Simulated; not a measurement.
**H_O in SiO2 (P3_221), charge 0**

One charge state (0) of a hydrogen on a lattice site in SiO2 (P3_221), run in a cell of 72 host atoms with 1 O taken out and 1 H put in.

Method: plane-wave PAW DFT, PBEsol and r2SCAN; relaxation and single points of a defect supercell.

### Step 1. The starting structure

The cell holds 72 atoms: 24 Si, 47 O and 1 H. Cell: a = 9.896 Å, b = 9.896 Å, c = 10.882 Å, α = 90.0°, β = 90.0°, γ = 120.0°. It derives from SiO2 (space group P3_221). Nearest the centre at fractional (0.294, 0.427, 0.441): H5 at 0.00 Å, Si11 at 1.62 Å, Si21 at 1.62 Å, O17 at 2.63 Å, O25 at 2.64 Å, O7 at 2.64 Å, O27 at 2.65 Å, O15 at 2.67 Å.

Known beforehand: the electronic dielectric constant, (2.49, 2.49, 2.52), and the static one, (4.62, 4.62, 4.85), from a response run on this crystal (DFPT, PBEsol) at that run's own cell.

The cell's shortest repeat is 9.9 Å.

The run is spin-polarised, with the moment locked to 1 μB.

### Step 2. Geometry, PBEsol

Each atom starts 0.05 Å or so off its site in a random direction. Forces are taken at one point at (¼, ¼, ¼). The electron count is odd, so at least one spin is unpaired; this run locks the moment at 1 μB.

q0_M1.relax/input.yaml reads:

```yaml
crystal:
  lattice:
    - [9.89597334, 0.0, 0.0]
    - [-4.94798667, 8.57016431, 0.0]
    - [0.0, 0.0, 10.88247842]
  atoms:
    - { symbol: Si, position: [0.0, 0.23518716, 0.16666667] }
    - { symbol: Si, position: [0.26481284, 0.26481284, 0.0] }
    - { symbol: Si, position: [0.23518716, 0.0, 0.33333333] }
    - { symbol: O, position: [0.0728039, 0.36653248, 0.27390324] }
    - { symbol: H, position: [0.29372858, 0.4271961, 0.44056991] }
    - { symbol: O, position: [0.13346752, 0.20627142, 0.10723658] }
    - { symbol: O, position: [0.20627142, 0.13346752, 0.39276342] }
    - { symbol: O, position: [0.4271961, 0.29372858, 0.05943009] }
    - { symbol: O, position: [0.36653248, 0.0728039, 0.22609676] }
    - { symbol: Si, position: [0.0, 0.23518716, 0.66666667] }
    - { symbol: Si, position: [0.26481284, 0.26481284, 0.5] }
    - { symbol: Si, position: [0.23518716, 0.0, 0.83333333] }
    - { symbol: O, position: [0.0728039, 0.36653248, 0.77390324] }
    - { symbol: O, position: [0.29372858, 0.4271961, 0.94056991] }
    - { symbol: O, position: [0.13346752, 0.20627142, 0.60723658] }
    - { symbol: O, position: [0.20627142, 0.13346752, 0.89276342] }
    - { symbol: O, position: [0.4271961, 0.29372858, 0.55943009] }
    - { symbol: O, position: [0.36653248, 0.0728039, 0.72609676] }
    - { symbol: Si, position: [0.0, 0.73518716, 0.16666667] }
    - { symbol: Si, position: [0.26481284, 0.76481284, 0.0] }
    - { symbol: Si, position: [0.23518716, 0.5, 0.33333333] }
    - { symbol: O, position: [0.0728039, 0.86653248, 0.27390324] }
    - { symbol: O, position: [0.29372858, 0.9271961, 0.44056991] }
    - { symbol: O, position: [0.13346752, 0.70627142, 0.10723658] }
    - { symbol: O, position: [0.20627142, 0.63346752, 0.39276342] }
    - { symbol: O, position: [0.4271961, 0.79372858, 0.05943009] }
    - { symbol: O, position: [0.36653248, 0.5728039, 0.22609676] }
    - { symbol: Si, position: [0.0, 0.73518716, 0.66666667] }
    - { symbol: Si, position: [0.26481284, 0.76481284, 0.5] }
    - { symbol: Si, position: [0.23518716, 0.5, 0.83333333] }
    - { symbol: O, position: [0.0728039, 0.86653248, 0.77390324] }
    - { symbol: O, position: [0.29372858, 0.9271961, 0.94056991] }
    - { symbol: O, position: [0.13346752, 0.70627142, 0.60723658] }
    - { symbol: O, position: [0.20627142, 0.63346752, 0.89276342] }
    - { symbol: O, position: [0.4271961, 0.79372858, 0.55943009] }
    - { symbol: O, position: [0.36653248, 0.5728039, 0.72609676] }
    - { symbol: Si, position: [0.5, 0.23518716, 0.16666667] }
    - { symbol: Si, position: [0.76481284, 0.26481284, 0.0] }
    - { symbol: Si, position: [0.73518716, 0.0, 0.33333333] }
    - { symbol: O, position: [0.5728039, 0.36653248, 0.27390324] }
    - { symbol: O, position: [0.79372858, 0.4271961, 0.44056991] }
    - { symbol: O, position: [0.63346752, 0.20627142, 0.10723658] }
    - { symbol: O, position: [0.70627142, 0.13346752, 0.39276342] }
    - { symbol: O, position: [0.9271961, 0.29372858, 0.05943009] }
    - { symbol: O, position: [0.86653248, 0.0728039, 0.22609676] }
    - { symbol: Si, position: [0.5, 0.23518716, 0.66666667] }
    - { symbol: Si, position: [0.76481284, 0.26481284, 0.5] }
    - { symbol: Si, position: [0.73518716, 0.0, 0.83333333] }
    - { symbol: O, position: [0.5728039, 0.36653248, 0.77390324] }
    - { symbol: O, position: [0.79372858, 0.4271961, 0.94056991] }
    - { symbol: O, position: [0.63346752, 0.20627142, 0.60723658] }
    - { symbol: O, position: [0.70627142, 0.13346752, 0.89276342] }
    - { symbol: O, position: [0.9271961, 0.29372858, 0.55943009] }
    - { symbol: O, position: [0.86653248, 0.0728039, 0.72609676] }
    - { symbol: Si, position: [0.5, 0.73518716, 0.16666667] }
    - { symbol: Si, position: [0.76481284, 0.76481284, 0.0] }
    - { symbol: Si, position: [0.73518716, 0.5, 0.33333333] }
    - { symbol: O, position: [0.5728039, 0.86653248, 0.27390324] }
    - { symbol: O, position: [0.79372858, 0.9271961, 0.44056991] }
    - { symbol: O, position: [0.63346752, 0.70627142, 0.10723658] }
    - { symbol: O, position: [0.70627142, 0.63346752, 0.39276342] }
    - { symbol: O, position: [0.9271961, 0.79372858, 0.05943009] }
    - { symbol: O, position: [0.86653248, 0.5728039, 0.22609676] }
    - { symbol: Si, position: [0.5, 0.73518716, 0.66666667] }
    - { symbol: Si, position: [0.76481284, 0.76481284, 0.5] }
    - { symbol: Si, position: [0.73518716, 0.5, 0.83333333] }
    - { symbol: O, position: [0.5728039, 0.86653248, 0.77390324] }
    - { symbol: O, position: [0.79372858, 0.9271961, 0.94056991] }
    - { symbol: O, position: [0.63346752, 0.70627142, 0.60723658] }
    - { symbol: O, position: [0.70627142, 0.63346752, 0.89276342] }
    - { symbol: O, position: [0.9271961, 0.79372858, 0.55943009] }
    - { symbol: O, position: [0.86653248, 0.5728039, 0.72609676] }
  host:
    repeats: [2, 2, 2]
    atoms:
      - { symbol: Si, position: [0.0, 0.47037431, 0.33333333] }
      - { symbol: Si, position: [0.52962569, 0.52962569, 0.0] }
      # ... 7 more atoms of the perfect host
basis:
  ecutwfc: 420
  xc_grid: 2
hamiltonian:
  xc: pbesol
kpoints:
  mp_grid: { grid: [1, 1, 1], shift: [0.25, 0.25, 0.25] }
magnetization:
  spin_polarized: true
  initial_magnetization: 1
  spin_locking: { lock_magnetization: hard }
scf:
  occupations: { method: fixed }
  max_iter: 80
output:
  forces: true
  charged_corrections:
    epsilon: [2.49, 2.49, 2.52]
    static_epsilon: [4.62, 4.62, 4.85]
    defect_position: [0.293451, 0.427731, 0.440576]
relax:
  f_tol: 0.02
  max_steps: 80
  random_displacement: { amplitude: 0.05, seed: 2070 }
checkpoint:
  write: "../q0_M1.relax.run"
  compress: false
  write_wavefunctions: true
  write_every: 100000
```

On the command line:

```
$ dft run input.yaml --threads 8 --pin off --max-ram 22609MiB --backend cpu --events-out ev --progress --plain --runs-dir out
```

Numbers of over 12 decimals in the logs are rounded to 6 here.

Log:

```text
[... repeated set-up lines and file paths are left out, and long positions are rounded to six places ...]
Engine: dft, aarch64-unknown-linux-gnu
Pseudopotentials: kind: paw
Pseudopotential: Si, paw, valence charge 4, recommended cutoff 420 eV (normal), Si.paw
Pseudopotential: O, paw, valence charge 6, recommended cutoff 420 eV (normal), O.paw
Pseudopotential: H, paw, valence charge 1, recommended cutoff 420 eV (normal), H.paw
Functional definition: PBEsol
  exchange = pbesol_x
  correlation = pbesol_c
Crystal: 72 atoms, lattice volume = 922.944 Å³
Basis set: ecut = 420 eV, 18049 PW (Γ), exchange–correlation on 144×144×150 points (8 copies of the dense FFT grid, shifted against one another)
Bands: 262, of which v1, the nominal top of the filled ones, is band 190 counted from 1 (189 counted from 0)
Symmetry: 1 space group operations
k-points: 1
Non-local potential: Si, projectors of the file, l = 0: 2, l = 1: 2, l = 2: 2
Non-local potential: O, projectors of the file, l = 0: 2, l = 1: 2, l = 2: 1
Non-local potential: H, projectors of the file, l = 0: 2, l = 1: 1
PAW form: soft (Blöchl's): semilocal exchange-correlation on the pseudo side does not see the compensation charge
PAW frozen core: Si, regenerated for the run's functional, and the local potential with it (the file was generated under x = pbe(κ = 0.804, μ = 0.219515), c = pbe(β = 0.066725))
PAW frozen core: O, regenerated for the run's functional, and the local potential with it (the file was generated under x = pbe(κ = 0.804, μ = 0.219515), c = pbe(β = 0.066725))
PAW one-centre angular grid: Si, 110 points (default); XC on 64 Gauss nodes
PAW one-centre angular grid: O, 110 points (default); XC on 64 Gauss nodes
PAW one-centre angular grid: H, 110 points (default); XC on 64 Gauss nodes
Initial density: superposition of atomic densities (chi_scale 0.1, normalization cell, long waves kept (reshape's long-wave potential 0.26 eV rms))
Starting moments: Σ|m| = 1 μB on 72 of 72 sites
Initial wavefunctions: pseudopotential atomic-orbital guess
Functional: x = pbesol(κ = 0.804, μ = 0.123457), c = pbesol(β = 0.046)
SCF iter   1: F=—  HF=-41401.796929 eV  |F-HF|=—  |Δ(HF+E_count)|=         —  Δρ=6.01e-2 (↑5.94e-2 ↓6.01e-2)  dr2=1.21e2  dr2_m=1.68e-1  M=1.000 μB ∫|m|=1.040 μB  β_m=0.30  ethr=3.10e-3  ⟨swp⟩=5.0  Hψ=1854  notcnv=0  defer=138
preconditioner: auto → Resta (q_TF=auto, 2.352 Å⁻¹)  ε∞=3.2  [insulator: Δε(μ)=2.400 eV  Ē_g=14.071 eV  n_scr=212 (ndim 8)  ℏωp=20.6 eV  f_vac=0.005  ε∞_Penn≈3.2]
spin=Collinear: Resta preconditioning applied to the charge; magnetization (m = ρ↑ − ρ↓) channel mixes plain (no charge-response kernel on spin).
SCF iter   2: F=—  HF=-41372.847241 eV  |F-HF|=—  |Δ(HF+E_count)|=    2.89e1  Δρ=2.90e-2 (↑2.87e-2 ↓2.90e-2)  dr2=2.85e1  dr2_m=8.59e-2  M=1.000 μB ∫|m|=1.033 μB  β_m=0.42  ethr=3.10e-3  ⟨swp⟩=3.0  Hψ=933  notcnv=0  defer=141
SCF iter   3: F=—  HF=-41366.073362 eV  |F-HF|=—  |Δ(HF+E_count)|=    6.77e0  Δρ=1.25e-2 (↑1.25e-2 ↓1.25e-2)  dr2=2.97e0  dr2_m=1.50e-2  M=1.000 μB ∫|m|=1.072 μB  β_m=0.68  ethr=3.10e-3  ⟨swp⟩=2.5  Hψ=806  notcnv=0  defer=140
SCF iter   4: F=—  HF=-41365.909640 eV  |F-HF|=—  |Δ(HF+E_count)|=   1.64e-1  Δρ=1.27e-3 (↑1.27e-3 ↓1.23e-3)  dr2=6.49e-2  dr2_m=2.54e-4  M=1.000 μB ∫|m|=1.058 μB  β_m=0.81  ethr=7.82e-4  ⟨swp⟩=3.0  Hψ=670  notcnv=0  defer=141
SCF iter   5: F=—  HF=-41365.962591 eV  |F-HF|=—  |Δ(HF+E_count)|=   5.30e-2  Δρ=7.85e-4 (↑7.76e-4 ↓7.85e-4)  dr2=1.75e-2  dr2_m=2.48e-5  M=1.000 μB ∫|m|=1.050 μB  β_m=0.79  ethr=1.71e-5  ⟨swp⟩=3.0  Hψ=1032  notcnv=0  defer=141
SCF iter   6: F=—  HF=-41365.969340 eV  |F-HF|=—  |Δ(HF+E_count)|=   6.75e-3  Δρ=3.60e-4 (↑3.60e-4 ↓3.51e-4)  dr2=3.44e-3  dr2_m=2.28e-6  M=1.000 μB ∫|m|=1.048 μB  β_m=0.75  ethr=4.63e-6  ⟨swp⟩=3.0  Hψ=773  notcnv=0  defer=141
SCF iter   7: F=—  HF=-41365.969886 eV  |F-HF|=—  |Δ(HF+E_count)|=   5.46e-4  Δρ=1.17e-4 (↑1.17e-4 ↓1.15e-4)  dr2=4.18e-4  dr2_m=2.14e-7  M=1.000 μB ∫|m|=1.048 μB  β_m=0.84  ethr=9.08e-7  ⟨swp⟩=2.0  Hψ=815  notcnv=0  defer=141
SCF iter   8: F=—  HF=-41365.970343 eV  |F-HF|=—  |Δ(HF+E_count)|=   4.57e-4  Δρ=5.13e-5 (↑5.13e-5 ↓5.11e-5)  dr2=7.62e-5  dr2_m=3.12e-8  M=1.000 μB ∫|m|=1.047 μB  β_m=0.71  ethr=1.10e-7  ⟨swp⟩=2.0  Hψ=775  notcnv=0  defer=141
SCF iter   9: F=-41365.970378 eV  HF=-41365.970373 eV  |F-HF|=4.85e-6  |Δ(HF+E_count)|=   3.01e-5  Δρ=6.92e-6 (↑6.92e-6 ↓6.84e-6)  dr2=1.61e-6  dr2_m=9.50e-9  M=1.000 μB ∫|m|=1.047 μB  ethr=2.64e-9  ⟨swp⟩=2.5  Hψ=1606  notcnv=0
SCF 1 converged in 9 iterations: F = -41365.970378 eV  dr2 = 1.61e-6
  greatest PAW one-centre occupation: 0.870 electrons in one spin orbital (limit 2), on the O atom at site 24 (counted from 0), in its partial waves of l = 0
relax step   1: F+E_penalty+E_count = -41365.97037754 eV  Δ(F+E_penalty+E_count) = +0.000e0 eV  max|allowed force component| = 4.620e0 eV/Å  Δτ_max = 0.0000 Å  (9 SCF iters, dr2 threshold 1.00e-5 eV, accepted)
[... the SCF cycles and remarks between the steps are left out from here to the last step ...]
relax step   2: F+E_penalty+E_count = -41367.97365352 eV  Δ(F+E_penalty+E_count) = -2.003e0 eV  max|allowed force component| = 2.894e0 eV/Å  Δτ_max = 0.1131 Å  (6 SCF iters, dr2 threshold 1.00e-4 eV, accepted)
relax step   3: F+E_penalty+E_count = -41369.20453313 eV  Δ(F+E_penalty+E_count) = -1.231e0 eV  max|allowed force component| = 5.689e-1 eV/Å  Δτ_max = 0.2000 Å  (7 SCF iters, dr2 threshold 1.00e-4 eV, accepted)
relax step   4: F+E_penalty+E_count = -41369.29120968 eV  Δ(F+E_penalty+E_count) = -8.668e-2 eV  max|allowed force component| = 5.729e-1 eV/Å  Δτ_max = 0.1541 Å  (8 SCF iters, dr2 threshold 2.02e-5 eV, accepted)
relax step   5: F+E_penalty+E_count = -41369.31474512 eV  Δ(F+E_penalty+E_count) = -2.354e-2 eV  max|allowed force component| = 2.870e-1 eV/Å  Δτ_max = 0.0524 Å  (6 SCF iters, dr2 threshold 2.05e-5 eV, accepted)
relax step   6: F+E_penalty+E_count = -41369.32418286 eV  Δ(F+E_penalty+E_count) = -9.438e-3 eV  max|allowed force component| = 1.354e-1 eV/Å  Δτ_max = 0.0533 Å  (6 SCF iters, dr2 threshold 2.07e-5 eV, accepted)
relax step   7: F+E_penalty+E_count = -41369.32678632 eV  Δ(F+E_penalty+E_count) = -2.603e-3 eV  max|allowed force component| = 2.511e-2 eV/Å  Δτ_max = 0.0189 Å  (5 SCF iters, dr2 threshold 4.08e-6 eV, accepted)
SCF iter   1: F=—  HF=-41369.328497 eV  |F-HF|=—  |Δ(HF+E_count)|=         —  Δρ=2.42e-4 (↑2.42e-4 ↓2.42e-4)  dr2=1.21e-3  dr2_m=1.73e-5  M=1.000 μB ∫|m|=1.049 μB  β_m=0.30  ethr=3.54e-6  ⟨swp⟩=5.0  Hψ=1041  notcnv=0  defer=141
SCF iter   2: F=—  HF=-41369.328358 eV  |F-HF|=—  |Δ(HF+E_count)|=   1.40e-4  Δρ=1.77e-4 (↑1.77e-4 ↓1.76e-4)  dr2=6.50e-4  dr2_m=9.57e-6  M=1.000 μB ∫|m|=1.049 μB  β_m=0.65  ethr=3.20e-7  ⟨swp⟩=1.0  Hψ=540  notcnv=0  defer=141
SCF iter   3: F=—  HF=-41369.328220 eV  |F-HF|=—  |Δ(HF+E_count)|=   1.37e-4  Δρ=3.29e-5 (↑3.29e-5 ↓3.28e-5)  dr2=2.45e-5  dr2_m=6.77e-8  M=1.000 μB ∫|m|=1.049 μB  β_m=0.61  ethr=1.72e-7  ⟨swp⟩=2.0  Hψ=687  notcnv=0  defer=130
SCF iter   4: F=—  HF=-41369.327071 eV  |F-HF|=—  |Δ(HF+E_count)|=   1.15e-3  Δρ=1.36e-5 (↑1.36e-5 ↓1.32e-5)  dr2=3.26e-6  dr2_m=3.47e-8  M=1.000 μB ∫|m|=1.049 μB  β_m=0.80  ethr=6.46e-9  ⟨swp⟩=2.0  Hψ=752  notcnv=0  defer=130
SCF iter   5: F=—  HF=-41369.327071 eV  |F-HF|=—  |Δ(HF+E_count)|=   6.42e-7  Δρ=4.84e-6 (↑4.84e-6 ↓4.84e-6)  dr2=5.56e-7  dr2_m=6.71e-10  M=1.000 μB ∫|m|=1.049 μB  β_m=0.73  ethr=8.61e-10  ⟨swp⟩=2.0  Hψ=752  notcnv=0  defer=130
SCF iter   6: F=-41369.327071 eV  HF=-41369.327071 eV  |F-HF|=5.35e-9  |Δ(HF+E_count)|=   1.59e-7  Δρ=1.46e-6 (↑1.46e-6 ↓1.41e-6)  dr2=5.77e-8  dr2_m=1.71e-10  M=1.000 μB ∫|m|=1.049 μB  ethr=2.64e-11  ⟨swp⟩=4.0  Hψ=1488  notcnv=0
SCF 8 converged in 6 iterations: F = -41369.327071 eV  dr2 = 5.77e-8
relax step   8: F+E_penalty+E_count = -41369.32707115 eV  Δ(F+E_penalty+E_count) = -2.848e-4 eV  max|allowed force component| = 1.758e-2 eV/Å  Δτ_max = 0.0086 Å  (6 SCF iters, accepted)
NSCF: frozen V_eff on 1 k-points
the band table was solved once a step of the walk had ended and its energy, with any forces and stress, was formed, with the checks that follow a solve (2818 applications of the Hamiltonian). They found nothing against the state; [...]
SCF converged after 6 iterations
Stability checked in part: among states of this total moment the steps that led to this state did not find it unstable. No probe was made; neither looks for a lower state of another moment (fixed_total_moment; see scf.lower_state_search)
Magnetization: 1.0000 μB (190.0000 up, 189.0000 down)
Absolute magnetization: 1.0520 μB (∫|ρ↑−ρ↓|, with the PAW one-centre terms)
Spin contamination: 0.0022 ħ² per cell (⟨S²⟩ above its minimum at these occupations)
Per-site moments (μB) at R_I (Å): [(0.00130517, 0.668820), (-3.02933214408448e-6, 0.668556), (0.000737743, 0.668217), [... 69 left out ...]
Free energy (F): -41369.327071 eV
Harris-Foulkes:  -41369.327071 eV  (|F-HF|=5.35e-9)
Internal energy: -41369.327071 eV  (E = F + TS)
E sigma→0 (E₀):  -41369.327071 eV
Fermi energy:    5.952952 (↑ 5.952952, ↓ 2.166398) eV
--- Per-component energies (eV) ---
  E_band       = -1706.125803
  E_kinetic    = 9450.044238
  E_local      = -23550.810569  (includes V_loc(G=0)·N_el)
  E_nonlocal   = 2857.493850
  E_hartree    = 8449.218505
  E_xc         = -4770.996002
  E_vxc        = -5563.208069  (∫ρ·V_xc dr)
  E_paw        = -19186.776175  (= ΣΔE_a)
  E_vpaw       = -1798.205106  (= ΣTr[D̂ρ^β])
  E_aug_tail   = 0.120502  (compensation charges beyond the density's cutoff)
  E_ewald      = -14620.037409
  E_core_change = 2.415987  (= ΣΔE_core)
  E_smearing   = -0.000000  (= −TS)
  E_closure    = -0.000000  (closes the sum)
  Σ components = -41369.327071   (vs F -41369.327071, Δ=0.00e0)
--- Forces (eV/Å), atoms counted from 1 ---
  atom   1  Si    -0.00231152     0.00057991    -0.00160962
  atom   2  Si    -0.00018265     0.00067503     0.00175172
  [... 1 atom left out ...]
  atom   4  O      0.00497680    -0.00159940    -0.00036169
  atom   5  H      0.00140804    -0.00100146    -0.00551749
  [... 1 atom left out ...]
  atom   7  O      0.00053319     0.00146625     0.00129298
  [... 3 atoms left out ...]
  atom  11  Si    -0.00023338    -0.00829241    -0.00367414
  [... 3 atoms left out ...]
  atom  15  O      0.00276906     0.00308440    -0.00112386
  [... 1 atom left out ...]
  atom  17  O     -0.00501474     0.00399351    -0.00193727
  [... 3 atoms left out ...]
  atom  21  Si     0.00377139     0.00891319     0.01757720
  [... 3 atoms left out ...]
  atom  25  O     -0.01004984     0.00334472    -0.00175591
  [... 1 atom left out ...]
  atom  27  O      0.00155319    -0.00475435    -0.00404414
  [... 8 atoms left out ...]
  atom  36  O     -0.00045084    -0.00035780     0.00011641
  [... 36 atoms left out ...]
  max |Σ_I F_I| component: 6.50e-5 eV/Å
--- Band table (eV) ---
  k-point 0 ↑: bands = ["-16.8682", "-16.7284", "-16.7046", "-16.6547", [... 254 left out ...] "13.9093", "13.9370", "13.9836", "14.0278"]
  k-point 0 ↓: bands = ["-16.8649", "-16.7244", "-16.7000", "-16.6510", [... 254 left out ...] "13.9328", "13.9576", "13.9989", "14.0484"]
--- Relaxed structure (8 steps of the walk, 8 accepted, 0 SCFs on fresh bases) ---
  F+E_penalty+E_count = -41369.32707115 eV   max|allowed force component| = 1.758e-2 eV/Å
  atoms:
    - { symbol: Si, position: [0.002430, 0.238723, 0.166458] }
    - { symbol: Si, position: [0.269098, 0.270604, 9.698961816734162e-5] }
    [... 1 atom left out ...]
    - { symbol: O, position: [0.069675, 0.373919, 0.271118] }
    - { symbol: H, position: [0.290090, 0.412093, 0.454661] }
    [... 1 atom left out ...]
    - { symbol: O, position: [0.202853, 0.136196, 0.393393] }
    [... 3 atoms left out ...]
    - { symbol: Si, position: [0.266451, 0.257423, 0.509250] }
    [... 3 atoms left out ...]
    - { symbol: O, position: [0.134397, 0.196440, 0.617540] }
    [... 1 atom left out ...]
    - { symbol: O, position: [0.429935, 0.277923, 0.560008] }
    [... 3 atoms left out ...]
    - { symbol: Si, position: [0.232701, 0.516447, 0.327076] }
    [... 3 atoms left out ...]
    - { symbol: O, position: [0.196396, 0.649817, 0.382240] }
    [... 1 atom left out ...]
    - { symbol: O, position: [0.357740, 0.581879, 0.213071] }
    [... 8 atoms left out ...]
    - { symbol: O, position: [0.360765, 0.572206, 0.722042] }
    [... 36 atoms left out ...]
```

It took 94 s on 8 threads of Arm Neoverse V2, shared host; peak memory 2.7 GiB; 12 min of CPU time.

Relaxation path:

| step | energy less that of the first step (eV) | largest force component (eV/Å) |
| --- | --- | --- |
| 1 | 0.0000 | 4.6195 |
| 2 | -2.0033 | 2.8935 |
| 3 | -3.2342 | 0.5689 |
| 4 | -3.3208 | 0.5729 |
| 5 | -3.3444 | 0.2870 |
| 6 | -3.3538 | 0.1354 |
| 7 | -3.3564 | 0.0251 |
| 8 | -3.3567 | 0.0176 |

The atoms that moved most (Å, from the sites as typed, ahead of the random displacement, the mean shift of all atoms taken out):

| atom | dx | dy | dz | length |
| --- | --- | --- | --- | --- |
| O25 | -0.179 | 0.132 | -0.115 | 0.250 |
| H5 | 0.039 | -0.137 | 0.153 | 0.209 |
| O27 | -0.132 | 0.070 | -0.142 | 0.206 |
| Si21 | -0.106 | 0.133 | -0.069 | 0.183 |
| O17 | 0.105 | -0.143 | 0.006 | 0.178 |
| O15 | 0.058 | -0.092 | 0.112 | 0.156 |
| O51 | 0.118 | -0.022 | 0.061 | 0.135 |
| Si11 | 0.053 | -0.071 | 0.100 | 0.134 |

The largest force component ends at 0.0176 eV/Å, within the tolerance of 0.02 eV/Å. The energy fell by 3.36 eV, counted from the randomly displaced start.

Neighbours of H5 at the end:

| atom | distance (Å) |
| --- | --- |
| Si11 | 1.547 |
| Si21 | 1.976 |
| O7 | 2.507 |
| O15 | 2.604 |
| O17 | 2.613 |
| O4 | 2.840 |
| O27 | 3.010 |
| O25 | 3.033 |

(Continued in part 2 of 2.)

[Logs are printed without paths, hosts, clocks, repeated set-up lines and the standing remarks that a program may print on its own settings, such as how far it seeks lower states.]

[Hosts, paths, dates, database ids (printed as entryN), source tags and the programs' standing remarks are cut or masked in the printed files.]

[A defect's name tells the site on which it was built; relaxed atoms can leave that site.]

[For some hosts the program warned that the k-mesh of the response run may be too coarse for force constants and the static dielectric constant; such warnings are not shown here.]
